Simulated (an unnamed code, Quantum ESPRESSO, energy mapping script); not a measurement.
# Spin model of NiI2 from collinear orders, part 3 of 3

How strongly do the moments of NiI2 couple under PBE+U (6.6 eV), QE, GBRV? The plan is to run several orders and fit a Heisenberg model.

PBE with U = 6.6 eV on Ni d, ortho-atomic projectors; plane waves, U on orthogonalised atomic orbitals unless named otherwise, collinear spin, no spin–orbit coupling.

So far. Step 7 (Parallel start in cell C (6 atoms)): The run ends ferromagnetic. For each magnetic atom its energy differs from the parallel run of the first cell by -0.16 meV, an error that one common reference would have brought in. Step 8 (Run 6 (compensated +−; cell C, 6 atoms)): The run ends antiferromagnetic, 9.37 meV a magnetic atom below the parallel order of its cell.

The database entry behind the starting cell differs from later determinations by our own check (an axis about 0.9 % short against later determinations), so it need not match the best structure at ambient conditions.

## Step 9: Parallel start in cell D (6 atoms)

Level of this step: PBE with U = 6.6 eV on Ni d, ortho-atomic projectors, GBRV potentials (Quantum ESPRESSO).

The parallel order again, as the reference for this cell.

This run holds the same structure in another cell (b 3.892 → 6.741 Å, c 13.281 → 6.920 Å, α 81.6 → 99.3°, β 81.6 → 106.3°, γ 60.0 → 90.0°).

pw.in

```
&control
  calculation = 'scf'
  prefix = 'pw'
  outdir = './tmp/'
  pseudo_dir = './pseudo/'
  verbosity = 'low'
/
&system
  ibrav = 0
  nat = 6
  ntyp = 2
  ecutwfc = 45
  ecutrho = 360
  nbnd = 47
  occupations = 'smearing'
  smearing = 'fd'
  degauss = 0.00367493
  nspin = 2
  starting_magnetization(1) = 0.1111
/
&electrons
  conv_thr = 1.5e-08
  electron_maxstep = 120
  mixing_beta = 0.3
  mixing_mode = 'plain'
/
ATOMIC_SPECIES
  Ni 58.6934 Ni.upf
  I 126.9045 I.upf
CELL_PARAMETERS angstrom
  -3.89200000 0.00000000 0.00000000
  0.00000000 6.74114174 0.00000000
  1.94600000 -1.12352362 -6.54466667
ATOMIC_POSITIONS crystal
  Ni 0.00000000 0.00000000 0.00000000
  Ni 0.50000000 0.50000000 0.00000000
  I 0.62500000 0.87500000 0.25000000
  I 0.12500000 0.37500000 0.25000000
  I 0.87500000 0.62500000 0.75000000
  I 0.37500000 0.12500000 0.75000000
K_POINTS automatic
  7 4 7 0 0 0
HUBBARD {ortho-atomic}
U Ni-3d 6.6
```

The run is started by

```bash
$ OMP_NUM_THREADS=1 mpirun -n 4 pw.x -nk 4 -in pw.in > pw.out
```

What it wrote:

```text
[banner, memory and clock lines left out]
Program PWSCF v.7.5 starts
[...]
unit-cell volume          =    1158.7518 (a.u.)^3
     number of atoms/cell      =            6
[...]
number of electrons       =        64.00
     number of Kohn-Sham states=           47
     kinetic-energy cutoff     =      45.0000  Ry
     charge density cutoff     =     360.0000  Ry
[...]
The total energy is F=E-TS. E is the sum of the following terms:
     one-electron contribution =    -753.80825067 Ry
     hartree contribution      =     399.42391022 Ry
     xc contribution           =    -264.78664420 Ry
     ewald contribution        =    -329.96013228 Ry
     Hubbard energy            =       0.19061278 Ry
     total magnetization       =     4.00 Bohr mag/cell
     absolute magnetization    =     4.11 Bohr mag/cell
     convergence has been achieved in  18 iterations
[key lines of the parts left out:]
!    total energy              =    -948.94050419 Ry
the Fermi energy is     6.8702 ev
```

The run ends ferromagnetic. For each magnetic atom its energy differs from the parallel run of the first cell by -0.68 meV, an error that one common reference would have brought in.

## Step 10: Compensated +− start in cell D (6 atoms)

This order reverses 4 of the 6 neighbours at 3.89 Å, 4 of the 6 neighbours at 6.74 Å and 2 of the 6 neighbours at 6.92 Å, counted for an average magnetic atom.

pw.in, as its differences from that of step 9:

```diff
@@ -10,6 +10,6 @@
   nat = 6
-  ntyp = 2
+  ntyp = 3
   ecutwfc = 45
   ecutrho = 360
-  nbnd = 47
+  nbnd = 45
   occupations = 'smearing'
@@ -19,2 +19,3 @@
   starting_magnetization(1) = 0.1111
+  starting_magnetization(2) = -0.1111
 /
@@ -27,3 +28,4 @@
 ATOMIC_SPECIES
-  Ni 58.6934 Ni.upf
+  Ni1 58.6934 Ni.upf
+  Ni2 58.6934 Ni.upf
   I 126.9045 I.upf
@@ -34,4 +36,4 @@
 ATOMIC_POSITIONS crystal
-  Ni 0.00000000 0.00000000 0.00000000
-  Ni 0.50000000 0.50000000 0.00000000
+  Ni1 0.00000000 0.00000000 0.00000000
+  Ni2 0.50000000 0.50000000 0.00000000
   I 0.62500000 0.87500000 0.25000000
@@ -43,2 +45,3 @@
 HUBBARD {ortho-atomic}
-U Ni-3d 6.6
+U Ni1-3d 6.6
+U Ni2-3d 6.6
```

What it wrote:

```text
[banner, memory and clock lines left out]
Program PWSCF v.7.5 starts
[...]
unit-cell volume          =    1158.7518 (a.u.)^3
     number of atoms/cell      =            6
[...]
number of electrons       =        64.00
     number of Kohn-Sham states=           45
     kinetic-energy cutoff     =      45.0000  Ry
     charge density cutoff     =     360.0000  Ry
[...]
The total energy is F=E-TS. E is the sum of the following terms:
     one-electron contribution =    -753.82226844 Ry
     hartree contribution      =     399.43413108 Ry
     xc contribution           =    -264.78331467 Ry
     ewald contribution        =    -329.96013228 Ry
     Hubbard energy            =       0.19113552 Ry
     total magnetization       =     0.00 Bohr mag/cell
     absolute magnetization    =     3.75 Bohr mag/cell
     convergence has been achieved in  18 iterations
[key lines of the parts left out:]
!    total energy              =    -948.94044881 Ry
the Fermi energy is     6.8868 ev
```

The run ends antiferromagnetic, 0.38 meV a magnetic atom above the parallel order of its cell.

## Step 11: Mapping onto a Heisenberg model

Each energy difference is a sum of couplings weighted by the pairs that the order reverses. A few near shells are fitted to the differences by least squares. Energies are those extrapolated to zero occupation width, not the free energies F.

Energies from the parallel order of the same cell:

```csv
order,atoms,energy (meV a magnetic atom),moments (μB),moments kept as typed,"opposed neighbours at 3.89, 6.74, 6.92 Å"
parallel in cell A,6,0.00,1.59,yes,"0, 0, 0"
compensated +− in cell A,6,6.56,1.59,yes,"4, 4, 4"
parallel in cell B,9,0.00,1.59,yes,"0, 0, 0"
uncompensated ++− in cell B,9,-2.88,1.58,yes,"4, 0, 2.67"
parallel in cell C,6,0.00,1.59,yes,"0, 0, 0"
compensated +− in cell C,6,-9.37,1.58,yes,"0, 0, 6"
parallel in cell D,6,0.00,1.59,yes,"0, 0, 0"
compensated +− in cell D,6,0.38,1.59,yes,"4, 4, 2"
```

The Heisenberg fit (each pair counts twice, positive J is ferromagnetic):

```csv
pair,distance (Å),neighbours,J (meV)
Ni–Ni,3.89,6,0.0794
Ni–Ni,6.74,6,0.848
Ni–Ni,6.92,6,-0.658
```

These orders cannot tell some unfitted shells from fitted ones: the value at 3.89 Å holds J(3.89) + J(7.78), the value at 6.74 Å holds J(6.74) − J(7.78) and the value at 6.92 Å holds J(6.92) + 2 J(8.84); other unfitted shells add to the values wholly or in part. No temperature is drawn.

Adding the shell at 7.94 Å gives 0.16, 0.86, -0.20 and -0.58 meV, an exact solve that tests nothing.

Limits of this fit: it misses the energies by up to 4.4 meV, so no temperature is drawn.

## Step 12: What came out

```json
{
  "lowest order tried": "compensated +− in cell C",
  "largest fitted value (a combination of shells), Ni–Ni at 6.74 Å": "0.848 meV"
}
```

Of the orders tried, NiI2 prefers the order “compensated +− in cell C” under PBE+U (6.6 eV), QE, GBRV, with 0 of 6 neighbours at 3.89 Å, 0 of 6 neighbours at 6.74 Å and 6 of 6 neighbours at 6.92 Å opposed. The largest fitted value is 0.85 meV, at 6.74 Å. It is a combination of shells that these orders cannot split, so neither its size nor its sign can be laid on that pair alone. The orders also reverse pairs at 7.78 and 7.94 Å, which are not fitted, so the fitted values hold their part too. With 4 differences for 3 couplings the fit misses by 4.4 meV at most, which is not small: farther shells, terms beyond the Heisenberg form or the mesh can cause that. In the fitted orders moments change by up to 0.64 % against the parallel run of the same cell, so their size stays put. With a near shell that the orders cannot separate, no temperature is given.

1 further run of the session is left out of this account and of its counts and ranges: runs hit by known faults of a program or its files, repeats, responses too ill-conditioned to give a U, cells squeezed past sense, harmless faults, or fits whose shells could not be counted again from the structure.

[Logs and program files are shortened in this print: banners, set-up blocks, solver, clock and traceback lines can be left out without a mark of their own.]

[Logs are printed without paths, hosts, clocks, repeated set-up lines and the standing remarks that a program may print on its own settings, such as how far it seeks lower states.]

[Hosts, paths, dates, database ids (printed as entryN), source tags and the programs' standing remarks are cut or masked in the printed files.]

[Where a cell is said to come from a database of computed structures, the database is the Materials Project.]
